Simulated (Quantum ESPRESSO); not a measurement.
# Simulated XPS, UPS and emission spectra of Ga, part 13 of 19

Aim: the valence spectrum of Ga from He I to hard X-rays, and which orbitals make each feature.

Quantum ESPRESSO 7.5; DFT, PBE, plane waves, ultrasoft GBRV pseudopotentials, scalar-relativistic (the session's first sound run).

So far, pressure (GPa): step 2 (the base run: self-consistent run) 1.30; step 6 (with spin–orbit coupling: self-consistent run) 1.99; step 8 (with PBEsol: self-consistent run) -2.22; step 12 (another volume: self-consistent run) 3.87.

### 15. Another volume: bands

The bands are solved at chosen points on the fixed potential.

Input file bands.in:

```
&control
  calculation = 'bands'
  prefix = 'pes'
  outdir = './tmp'
  pseudo_dir = './pp'
  verbosity = 'high'
/
&system
  ibrav = 0
  nat = 4
  ntyp = 1
  ecutwfc = 40.0
  ecutrho = 200.0
  occupations = 'smearing'
  nbnd = 50
  smearing = 'fd'
  degauss = 0.00367
/
&electrons
  conv_thr = 2.4e-08
  mixing_beta = 0.5
  electron_maxstep = 120
  diago_full_acc = .true.
/
ATOMIC_SPECIES
Ga 69.7230 ga_pbe_v1.4.uspp.F.UPF
CELL_PARAMETERS angstrom
 2.230935442 -3.778730140 0.000000000
 2.230935442 3.778730140 0.000000000
 0.000000000 0.000000000 4.462857370
ATOMIC_POSITIONS crystal
Ga 0.345100000 0.654900000 0.419000000
Ga 0.154900000 0.845100000 0.919000000
Ga 0.654900000 0.345100000 0.581000000
Ga 0.845100000 0.154900000 0.081000000
K_POINTS crystal
94
 0.00000000 0.00000000 0.00000000 1
 -0.05000000 0.05000000 0.00000000 1
 -0.10000000 0.10000000 0.00000000 1
 -0.15000000 0.15000000 0.00000000 1
 -0.20000000 0.20000000 0.00000000 1
 -0.25000000 0.25000000 0.00000000 1
 ! [... 86 more points ...]
 0.00000000 0.50000000 0.45000000 1
 0.00000000 0.50000000 0.50000000 1
```

Started as:

```console
> OMP_NUM_THREADS=1 mpirun -n 4 pw.x -nk 4 -in bands.in > bands.out
```

The program printed:

```text
[banner, memory and clock lines left out]
Program PWSCF v.7.5 starts

          URL

     Atomic positions and unit cell read from directory:
     ./tmp/pes.save/

     Message from routine setup:
     using ibrav=0 with symmetry is DISCOURAGED, use correct ibrav instead

     G-vector sticks info

     bravais-lattice index     =            0
     lattice parameter (alat)  =       8.2924  a.u.
     unit-cell volume          =     507.7764 (a.u.)^3
     number of atoms/cell      =            4
     number of atomic types    =            1
     number of electrons       =        76.00
     number of Kohn-Sham states=           50
     kinetic-energy cutoff     =      40.0000  Ry
     charge density cutoff     =     200.0000  Ry
     Exchange-correlation=  SLA  PW   PBX  PBC
                           (   1   4   3   4   0   0   0)

     celldm(1)=   8.292405  celldm(2)=   0.000000  celldm(3)=   0.000000
     celldm(4)=   0.000000  celldm(5)=   0.000000  celldm(6)=   0.000000

     crystal axes: (cart. coord. in units of alat)
               a(1) = (   0.508400  -0.861121   0.000000 )
               a(2) = (   0.508400   0.861121   0.000000 )
               a(3) = (   0.000000   0.000000   1.017024 )

     reciprocal axes: (cart. coord. in units 2 pi/alat)
               b(1) = (  0.983478 -0.580638  0.000000 )
               b(2) = (  0.983478  0.580638 -0.000000 )
               b(3) = ( -0.000000  0.000000  0.983261 )

     PseudoPot. # 1 for Ga read from file:
     ./pp/ga_pbe_v1.4.uspp.F.UPF
     Pseudo is Ultrasoft + core correction, Zval = 19.0
     Generated by new atomic code, or converted to UPF format
     Using radial grid of  871 points,  6 beta functions with:
                l(1) =   0
                l(2) =   0
                l(3) =   1
                l(4) =   1
                l(5) =   2
                l(6) =   2
     Q(r) pseudized with  8 coefficients,  rinner =    1.250   1.250   1.250
                                                       1.250   1.250

     atomic species   valence    mass     pseudopotential
     Ga               19.00    69.72300     Ga( 1.00)

      8 Sym. Ops., with inversion, found ( 4 have fractional translation)

                                    s                        frac. trans.

      isym =  1     identity

 cryst.   s( 1) = (     1          0          0      )
                  (     0          1          0      )
                  (     0          0          1      )

 cart.    s( 1) = (  1.0000000  0.0000000  0.0000000 )
                  (  0.0000000  1.0000000  0.0000000 )
                  (  0.0000000  0.0000000  1.0000000 )

      isym =  2     180 deg rotation - cart. axis [0,0,1]

 cryst.   s( 2) = (    -1          0          0      )    f =(  0.5000000 )
                  (     0         -1          0      )       (  0.5000000 )
                  (     0          0          1      )       ( -0.5000000 )

 cart.    s( 2) = ( -1.0000000 -0.0000000  0.0000000 )    f =(  0.5083998 )
                  ( -0.0000000 -1.0000000  0.0000000 )       (  0.0000000 )
                  (  0.0000000  0.0000000  1.0000000 )       ( -0.5085122 )

      isym =  3     180 deg rotation - cart. axis [0,1,0]

 cryst.   s( 3) = (     0         -1          0      )    f =(  0.5000000 )
                  (    -1          0          0      )       (  0.5000000 )
                  (     0          0         -1      )       (  0.5000000 )

 cart.    s( 3) = ( -1.0000000  0.0000000  0.0000000 )    f =(  0.5083998 )
                  ( -0.0000000  1.0000000  0.0000000 )       (  0.0000000 )
                  (  0.0000000  0.0000000 -1.0000000 )       (  0.5085122 )

      isym =  4     180 deg rotation - cart. axis [1,0,0]

 cryst.   s( 4) = (     0          1          0      )
                  (     1          0          0      )
                  (     0          0         -1      )

 cart.    s( 4) = (  1.0000000 -0.0000000  0.0000000 )
                  (  0.0000000 -1.0000000  0.0000000 )
                  (  0.0000000  0.0000000 -1.0000000 )

      isym =  5     inversion

 cryst.   s( 5) = (    -1          0          0      )
                  (     0         -1          0      )
                  (     0          0         -1      )

 cart.    s( 5) = ( -1.0000000 -0.0000000  0.0000000 )
                  ( -0.0000000 -1.0000000  0.0000000 )
                  (  0.0000000  0.0000000 -1.0000000 )

      isym =  6     inv. 180 deg rotation - cart. axis [0,0,1]

 cryst.   s( 6) = (     1          0          0      )    f =(  0.5000000 )
                  (     0          1          0      )       ( -0.5000000 )
                  (     0          0         -1      )       (  0.5000000 )

 cart.    s( 6) = (  1.0000000  0.0000000  0.0000000 )    f =(  0.0000000 )
                  (  0.0000000  1.0000000  0.0000000 )       ( -0.8611211 )
                  (  0.0000000  0.0000000 -1.0000000 )       (  0.5085122 )

      isym =  7     inv. 180 deg rotation - cart. axis [0,1,0]

 cryst.   s( 7) = (     0          1          0      )    f =(  0.5000000 )
                  (     1          0          0      )       ( -0.5000000 )
                  (     0          0          1      )       ( -0.5000000 )

 cart.    s( 7) = (  1.0000000 -0.0000000  0.0000000 )    f =(  0.0000000 )
                  (  0.0000000 -1.0000000  0.0000000 )       ( -0.8611211 )
                  (  0.0000000  0.0000000  1.0000000 )       ( -0.5085122 )

      isym =  8     inv. 180 deg rotation - cart. axis [1,0,0]

 cryst.   s( 8) = (     0         -1          0      )
                  (    -1          0          0      )
                  (     0          0          1      )

 cart.    s( 8) = ( -1.0000000  0.0000000  0.0000000 )
                  ( -0.0000000  1.0000000  0.0000000 )
                  (  0.0000000  0.0000000  1.0000000 )

   Cartesian axes

     site n.     atom                  positions (alat units)
         1        Ga     tau(   1) = (   0.5083998   0.2667753   0.4261332  )
         2        Ga     tau(   2) = (   0.5083998   0.5943458   0.9346455  )
         3        Ga     tau(   3) = (   0.5083998  -0.2667753   0.5908912  )
         4        Ga     tau(   4) = (   0.5083998  -0.5943458   0.0823790  )

   Crystallographic axes

     site n.     atom                  positions (cryst. coord.)
         1        Ga     tau(   1) = (  0.3451000  0.6549000  0.4190000  )
         2        Ga     tau(   2) = (  0.1549000  0.8451000  0.9190000  )
         3        Ga     tau(   3) = (  0.6549000  0.3451000  0.5810000  )
         4        Ga     tau(   4) = (  0.8451000  0.1549000  0.0810000  )

     number of k points=    94  Fermi-Dirac smearing, width (Ry)=  0.0037
[...]
k(   89) = (   0.0000000   0.5000000   0.2500000), wk =   0.0212766
        k(   90) = (   0.0000000   0.5000000   0.3000000), wk =   0.0212766
        k(   91) = (   0.0000000   0.5000000   0.3500000), wk =   0.0212766
        k(   92) = (   0.0000000   0.5000000   0.4000000), wk =   0.0212766
        k(   93) = (   0.0000000   0.5000000   0.4500000), wk =   0.0212766
        k(   94) = (   0.0000000   0.5000000   0.5000000), wk =   0.0212766

     Dense  grid:    24223 G-vectors     FFT dimensions: (  40,  40,  40)

     Smooth grid:    17321 G-vectors     FFT dimensions: (  36,  36,  36)

     Dynamical RAM for                 wfc:       1.65 MB

     Dynamical RAM for     wfc (w. buffer):       1.65 MB

     Dynamical RAM for           str. fact:       0.37 MB

     Dynamical RAM for           local pot:       0.00 MB

     Dynamical RAM for          nlocal pot:       2.38 MB

     Dynamical RAM for                qrad:       1.14 MB

     Dynamical RAM for          rho,v,vnew:       2.57 MB

     Dynamical RAM for           G-vectors:       1.52 MB

     Dynamical RAM for          h,s,v(r/c):       0.46 MB

     Dynamical RAM for          <psi|beta>:       0.05 MB

     Dynamical RAM for                 psi:       3.31 MB

     Dynamical RAM for                hpsi:       3.31 MB

     Dynamical RAM for                spsi:       3.31 MB

     Dynamical RAM for      wfcinit/wfcrot:       3.37 MB

     Dynamical RAM for           addusdens:      17.83 MB

     Check: negative core charge=   -0.000002

     The potential is recalculated from file :
     ./tmp/pes.save/charge-density

     Starting wfcs are   48 randomized atomic wfcs +    2 random wfcs

     Band Structure Calculation
     Davidson diagonalization with overlap

     Computing kpt #:     1  of    24 on this pool

     Computing kpt #:     2  of    24 on this pool

     Computing kpt #:     3  of    24 on this pool

     Computing kpt #:     4  of    24 on this pool

     Computing kpt #:     5  of    24 on this pool

     Computing kpt #:     6  of    24 on this pool

     Computing kpt #:     7  of    24 on this pool

     Computing kpt #:     8  of    24 on this pool

     Computing kpt #:     9  of    24 on this pool

     Computing kpt #:    10  of    24 on this pool

     Computing kpt #:    11  of    24 on this pool

     Computing kpt #:    12  of    24 on this pool

     Computing kpt #:    13  of    24 on this pool

     Computing kpt #:    14  of    24 on this pool

     Computing kpt #:    15  of    24 on this pool

     Computing kpt #:    16  of    24 on this pool

     Computing kpt #:    17  of    24 on this pool

     Computing kpt #:    18  of    24 on this pool

     Computing kpt #:    19  of    24 on this pool

     Computing kpt #:    20  of    24 on this pool

     Computing kpt #:    21  of    24 on this pool

     Computing kpt #:    22  of    24 on this pool

     Computing kpt #:    23  of    24 on this pool

     Computing kpt #:    24  of    24 on this pool

     ethr =  3.16E-11,  avg # of iterations = 31.3

     End of band structure calculation

          k = 0.0000 0.0000 0.0000 (  2171 PWs)   bands (ev):

   -83.5258 -83.5223 -83.5199 -83.5189 -83.5170 -83.5170 -83.5142 -83.5112
   -83.4993 -83.4980 -83.4840 -83.4838  -4.1484  -4.1472  -4.1204  -4.0953
    -4.0567  -4.0314  -3.9769  -3.9086  -3.8917  -3.8702  -3.8644  -3.8538
    -3.8491  -3.8076  -3.7764  -3.7151  -3.6636  -3.6474  -3.6198  -3.5353
    -0.3362   6.7396   7.2175   9.2309   9.3370  10.1725  11.9018  12.0246
    12.0302  16.2724  16.5267  17.8476  17.9528  18.5690  19.1791  19.2073
    19.6111  19.7445

          k = 0.0000 0.0581 0.0000 (  2167 PWs)   bands (ev):

   -83.5258 -83.5222 -83.5199 -83.5189 -83.5171 -83.5169 -83.5142 -83.5112
   -83.4992 -83.4981 -83.4839 -83.4839  -4.1488  -4.1469  -4.1187  -4.0990
    -4.0561  -4.0327  -3.9803  -3.9109  -3.8987  -3.8862  -3.8461  -3.8445
    -3.8440  -3.8087  -3.7714  -3.7169  -3.6641  -3.6483  -3.6196  -3.5366
    -0.3114   6.7459   7.2038   9.1556   9.3036   9.8048  11.9777  12.1435
    12.4726  16.1922  16.4443  17.6023  17.7979  18.2878  19.1088  19.2850
    19.3390  20.3905

          k = 0.0000 0.1161 0.0000 (  2165 PWs)   bands (ev):

   -83.5259 -83.5221 -83.5199 -83.5190 -83.5172 -83.5167 -83.5142 -83.5111
   -83.4992 -83.4982 -83.4840 -83.4838  -4.1530  -4.1434  -4.1138  -4.1088
    -4.0556  -4.0364  -3.9895  -3.9168  -3.9102  -3.8989  -3.8384  -3.8259
    -3.8189  -3.8108  -3.7587  -3.7217  -3.6654  -3.6507  -3.6192  -3.5405
[...]
19.6937  21.0083

          k = 0.0000 0.1742 0.0000 (  2155 PWs)   bands (ev):

[...]
20.2009  21.6294

          k = 0.0000 0.2323 0.0000 (  2148 PWs)   bands (ev):

[...]
20.8106  22.2689

          k = 0.0000 0.2903 0.0000 (  2154 PWs)   bands (ev):

[...]
21.4938  22.9539

          k = 0.0000 0.3484 0.0000 (  2180 PWs)   bands (ev):

[...]
22.2315  23.6761

          k =-0.0000 0.4064 0.0000 (  2178 PWs)   bands (ev):

[...]
23.0053  23.3603

          k = 0.0000 0.4645 0.0000 (  2176 PWs)   bands (ev):

[...]
22.3169  23.7831

          k =-0.0000 0.5226 0.0000 (  2174 PWs)   bands (ev):

[...]
21.9566  24.4767

          k = 0.0000 0.5806 0.0000 (  2170 PWs)   bands (ev):

[...]
22.7574  23.9275

          k = 0.0320 0.5806 0.0000 (  2178 PWs)   bands (ev):

[...]
22.7520  23.8859

          k = 0.0641 0.5806 0.0000 (  2174 PWs)   bands (ev):

[...]
22.7344  23.7653

          k = 0.0961 0.5806 0.0000 (  2174 PWs)   bands (ev):

[...]
22.7011  23.5770

          k = 0.1281 0.5806 0.0000 (  2174 PWs)   bands (ev):

[...]
22.6461  23.3364

          k = 0.1602 0.5806 0.0000 (  2186 PWs)   bands (ev):

[...]
k = 0.1922 0.5806 0.0000 (  2182 PWs)   bands (ev):

[...]
k = 0.2242 0.5806 0.0000 (  2176 PWs)   bands (ev):

[...]
k = 0.5968-0.0000 0.0000 (  2174 PWs)   bands (ev):

[...]
k = 0.3979-0.0000 0.0000 (  2171 PWs)   bands (ev):

[...]
k = 0.1989-0.0000 0.0000 (  2169 PWs)   bands (ev):

[...]
k = 0.1989-0.0000 0.4916 (  2168 PWs)   bands (ev):

[...]
k = 0.3979-0.0000 0.4916 (  2160 PWs)   bands (ev):

[...]
k = 0.5968-0.0000 0.4916 (  2158 PWs)   bands (ev):

[...]
22.9843  22.9843

          k = 0.2242 0.5806 0.4916 (  2154 PWs)   bands (ev):

[...]
22.8942  22.8942

          k = 0.1922 0.5806 0.4916 (  2168 PWs)   bands (ev):

[...]
22.8408  22.8408

          k = 0.1602 0.5806 0.4916 (  2168 PWs)   bands (ev):

[...]
22.9094  22.9094

          k = 0.1281 0.5806 0.4916 (  2168 PWs)   bands (ev):

[...]
22.7994  22.7994

          k = 0.0961 0.5806 0.4916 (  2164 PWs)   bands (ev):

[...]
22.6313  22.6313

          k = 0.0641 0.5806 0.4916 (  2160 PWs)   bands (ev):

[...]
22.5188  22.5188

          k = 0.0320 0.5806 0.4916 (  2160 PWs)   bands (ev):

   -83.5248 -83.5248 -83.5171 -83.5171 -83.5168 -83.5168 -83.5142 -83.5142
   -83.4981 -83.4981 -83.4841 -83.4841  -4.1745  -4.1745  -4.0987  -4.0987
    -4.0702  -4.0702  -4.0046  -4.0046  -3.8903  -3.8903  -3.8054  -3.8054
    -3.7559  -3.7559  -3.7389  -3.7389  -3.6444  -3.6444  -3.5984  -3.5984
     3.3248   3.3248   5.4770   5.4770   9.3668   9.3668  10.3847  10.3847
    17.9133  17.9133  19.0986  19.0986  20.0981  20.0981  21.9571  21.9571
    22.4363  22.4363

          k = 0.0000 0.5806 0.4916 (  2156 PWs)   bands (ev):

   -83.5248 -83.5248 -83.5170 -83.5170 -83.5168 -83.5168 -83.5142 -83.5142
   -83.4981 -83.4981 -83.4841 -83.4841  -4.1746  -4.1746  -4.0967  -4.0967
[... further rows ...]
```

The job ended after 33 s (4 MPI ranks of Arm Neoverse V2, shared host; 2.2 min of CPU time).

The electronic bands at the labelled points (eV, zero at the Fermi level; # counts the bands kept):

| point | #3 | #4 | #5 | #6 | #7 | #8 | #9 | #10 |
| --- | --- | --- | --- | --- | --- | --- | --- | --- |
| Γ | -3.75 | -1.74 | -1.63 | -0.79 | 0.94 | 1.06 | 1.06 | 5.31 |
| halfway | -4.13 | -2.76 | -2.41 | -1.94 | 1.90 | 2.94 | 3.41 | 4.13 |
| Y | -4.14 | -3.38 | -1.63 | -1.52 | 1.11 | 1.23 | 3.51 | 3.88 |
| halfway | -5.95 | -1.56 | -1.46 | -1.37 | 1.44 | 1.50 | 1.79 | 2.47 |
| C0 | -6.68 | -1.05 | -1.01 | -0.20 | 0.04 | 1.09 | 2.05 | 2.88 |
| jump to Σ0 | -6.68 | -1.05 | -1.01 | -0.20 | 0.04 | 1.09 | 2.05 | 2.88 |
| halfway | -4.79 | -2.84 | -1.64 | -0.23 | 1.07 | 2.33 | 2.87 | 3.90 |
| Γ | -3.75 | -1.74 | -1.63 | -0.79 | 0.94 | 1.06 | 1.06 | 5.31 |
| halfway | -1.25 | -1.20 | -1.01 | -0.48 | 0.81 | 1.10 | 1.84 | 3.67 |
| Z | 0.00 | 0.00 | 0.04 | 0.04 | 0.07 | 0.07 | 2.19 | 2.19 |
| halfway | -4.22 | -4.22 | -1.82 | -1.82 | 2.63 | 2.63 | 3.60 | 3.60 |
| A0 | -6.13 | -6.13 | -3.75 | -3.75 | 4.24 | 4.24 | 5.28 | 5.28 |
| jump to E0 | -6.13 | -6.13 | -3.75 | -3.75 | 4.24 | 4.24 | 5.28 | 5.28 |
| halfway | -5.51 | -5.51 | -3.11 | -3.11 | 1.48 | 1.48 | 6.68 | 6.68 |
| T | -5.49 | -5.49 | -1.30 | -1.30 | -0.90 | -0.90 | 6.95 | 6.95 |
| halfway | -4.82 | -4.36 | -2.85 | -1.13 | 0.88 | 1.12 | 2.98 | 4.58 |
| Y | -4.14 | -3.38 | -1.63 | -1.52 | 1.11 | 1.23 | 3.51 | 3.88 |
| jump to Γ | -3.75 | -1.74 | -1.63 | -0.79 | 0.94 | 1.06 | 1.06 | 5.31 |
| halfway | -3.75 | -3.43 | -1.71 | -1.11 | 2.08 | 2.50 | 2.78 | 3.35 |
| S | -3.46 | -3.46 | -1.35 | -1.35 | 0.80 | 0.80 | 4.28 | 4.28 |
| halfway | -4.61 | -4.61 | -2.04 | -2.04 | 2.01 | 2.01 | 3.86 | 3.86 |
| R | -6.35 | -6.35 | -1.59 | -1.59 | 0.58 | 0.58 | 7.39 | 7.39 |

Of the bands kept, 6 cross the Fermi level on this path.

(Continued in part 14 of 19.)

[Logs are printed without paths, hosts, clocks, repeated set-up lines and the standing remarks that a program may print on its own settings, such as how far it seeks lower states.]

[Hosts, paths, dates, database ids (printed as entryN), source tags and the programs' standing remarks are cut or masked in the printed files.]

[Maps of the electrostatic potential energy from the unnamed code leave out the sawtooth potential of an applied field or a dipole correction, so their vacuum need not be flat; work functions include it.]

[Peak lists hold at most the 14 tallest peaks of each spectrum; further lines can be left out.]
